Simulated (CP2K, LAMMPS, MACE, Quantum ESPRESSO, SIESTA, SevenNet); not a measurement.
# How amorphous Si–Ge cells change with Ge fraction

How do pressure, bonds and Kohn-Sham gap follow the Ge fraction, and do other programs see the same trend as plane waves?

All numbers are calculated, not measured.

### Step 1. Members

First member: 72 atoms (63 Si, 9 Ge) placed at random at 2.69 g/cm³, melted at 3500 K for 10 ps at fixed volume with the Tersoff potential (Tersoff, Phys. Rev. B 39, 5566 (1989)). Quenched from 3500 K to 300 K at 20 K/ps and fixed volume, annealed at 800 K for 20 ps, held 5 ps, then minimised at fixed cell. Then the atoms were relaxed with SevenNet 0 in the fixed cell. Then the atoms were relaxed with CP2K double zeta, PBE.

Last member: 72 atoms (72 Ge) placed at random at 5.05 g/cm³, melted at 3500 K for 10 ps at fixed volume with the Tersoff potential (Tersoff, Phys. Rev. B 39, 5566 (1989)). Quenched from 3500 K to 300 K at 20 K/ps and fixed volume, annealed at 800 K for 20 ps, held 5 ps, then minimised at fixed cell. Then the atoms were relaxed with SevenNet l3i5 in the fixed cell. Then the atoms were relaxed with CP2K double zeta, PBE.

Values come from single points with Quantum ESPRESSO 7.5 (Kohn-Sham DFT, PBE, SSSP efficiency 1.3.0 pseudopotentials, plane waves) at the relaxed geometries; beside them stand CP2K triple zeta, PBE (TZV2P-UZH, GTH-PBE potentials, 350 Ry) and SIESTA DZP, PBE (DZP orbitals, shift 0.01 Ry, mesh 250 Ry).

| Ge fraction | formula | atoms | cutoffs (Ry) | k-points | relaxed by | steps | finished | r.m.s. force by plane waves (meV/Å) |
| --- | --- | --- | --- | --- | --- | --- | --- | --- |
| 0.125 | Si63Ge9 | 72 | 45/360 | Γ | CP2K double zeta | 30 | yes | 29 |
| 0.25 | Si54Ge18 | 72 | 45/360 | Γ | CP2K double zeta | 34 | yes | 33 |
| 0.375 | Si45Ge27 | 72 | 45/360 | Γ | CP2K double zeta | 39 | yes | 37 |
| 0.5 | Si36Ge36 | 72 | 45/360 | Γ | CP2K double zeta | 49 | yes | 35 |
| 0.625 | Si27Ge45 | 72 | 45/360 | Γ | CP2K double zeta | 35 | yes | 34 |
| 0.75 | Si18Ge54 | 72 | 45/360 | Γ | CP2K double zeta | 22 | yes | 29 |
| 0.875 | Si9Ge63 | 72 | 45/360 | Γ | CP2K double zeta | 44 | yes | 31 |
| 1 | Ge72 | 72 | 45/360 | Γ | CP2K double zeta | 59 | yes | 25 |

### Step 2. Results

```
Ge fraction  volume (Å³/atom)  pressure (GPa)  pressure, CP2K triple zeta, PBE  pressure, SIESTA DZP, PBE
      0.125            20.805            0.77                             0.45                       1.35
       0.25            21.244            1.04                             0.93                       1.71
      0.375            21.684            0.32                             0.39                       1.09
        0.5            22.123            0.48                             0.66                       1.39
      0.625            22.563            1.67                             2.03                       2.84
       0.75            23.003            0.35                             0.82                       1.78
      0.875            23.443            0.55                             1.13                       2.37
          1            23.882            0.61                             1.23                       2.70
```

Bonds by one set of cutoffs (Ge-Ge 2.88 Å, Si-Ge 2.93 Å, Si-Si 2.88 Å): mean length, and the mean number of the second element about the first:

```
Ge fraction  Ge-Ge, length (Å)  Ge-Ge, count  Si-Ge, length (Å)  Si-Ge, count  Si-Si, length (Å)  Si-Si, count
      0.125              2.529          0.44              2.459          0.48              2.386          3.59
       0.25              2.509          1.00              2.459          1.00              2.376          3.04
      0.375              2.501          1.26              2.465          1.67              2.381          2.40
        0.5              2.544          1.94              2.477          2.00              2.390          2.22
      0.625              2.510          2.58              2.438          2.41              2.349          1.63
       0.75              2.523          3.00              2.474          3.17              2.368          0.89
      0.875              2.536          3.59              2.453          3.22              2.339          0.89
          1              2.523          4.00                  -             -                  -             -
```

### Step 3. Findings

The pressure at the set volumes is lowest at 0.375 (0.3 GPa) and highest at 0.625 (1.7 GPa), with no steady trend. CP2K triple zeta, PBE gives pressures -0.3 to +0.6 GPa from the plane-wave values. SIESTA DZP, PBE gives pressures +0.6 to +2.1 GPa from the plane-wave values.

The mean number of Ge about Ge goes steadily from 0.44 at 0.125 to 4.00 at 1. The mean Ge-Ge bond lies between 2.50 and 2.54 Å, with no steady trend. The mean number of Ge about Si goes steadily from 0.48 at 0.125 to 3.22 at 0.875. The mean Si-Ge bond is lowest at 0.625 (2.44 Å) and highest at 0.5 (2.48 Å), with no steady trend.

Caveats: Each member is one sample, so scatter from sample to sample enters every column. Volumes were set by the recipes and held, so pressure against density here joins unlike networks and is no equation of state. The quench rate of 20 K/ps is many orders above laboratory rates, so the cell is likely richer in defects and strain than a real sample. All members are sampled at Γ only; the first has a shortest periodic width of 11 Å. The plane-wave runs aren't exact: their cutoffs and mesh weren't converged further here. SIESTA's automatically made basis is far from complete, and its potentials were converted by us (checked for H, C, O, Si, Ge and Ca alone). Spin–orbit coupling is left out. Where levels are smeared, the DFT runs use Fermi–Dirac occupations at 580 K (0.05 eV), and energies are free energies.

Measured cost of this study's runs, whether or not they are used above (72 atoms), on shared hosts:

| program | run | level | formula | k-mesh | basis | hardware | runs | wall time |
| --- | --- | --- | --- | --- | --- | --- | --- | --- |
| Quantum ESPRESSO's pw.x | SCF | PBE | Si5Ge3 | 1×1×1 | – | 8 MPI ranks of Arm Neoverse V2 | 1 | 92 s |
| Quantum ESPRESSO's pw.x | SCF | PBE | Si7Ge; SiGe3 | 1×1×1 | – | 4 MPI ranks of Intel Xeon Platinum 8488C (Sapphire Rapids) | 2 | 2.1 to 3.6 min each |
| Quantum ESPRESSO's pw.x | SCF | PBE | Si3Ge5; SiGe | 1×1×1 | – | 4 MPI ranks of Arm Neoverse V1 | 2 | 3.4 to 4.1 min each |
| Quantum ESPRESSO's pw.x | SCF | PBE | Ge | 1×1×1 | – | 4 MPI ranks of Intel Xeon Platinum 8559C (Emerald Rapids) | 1 | 4 min |
| Quantum ESPRESSO's pw.x | SCF | PBE | Si3Ge | 1×1×1 | – | 4 MPI ranks of Arm Neoverse V2 | 1 | 2.6 min |
| Quantum ESPRESSO's pw.x | SCF | PBE | SiGe7 | 1×1×1 | – | 4 MPI ranks of AMD EPYC 9R45 (Zen 5) | 1 | 2.1 min |

[Logs are printed without paths, hosts, clocks, repeated set-up lines and the standing remarks that a program may print on its own settings, such as how far it seeks lower states.]

[Hosts, paths, dates, database ids (printed as entryN), source tags and the programs' standing remarks are cut or masked in the printed files.]
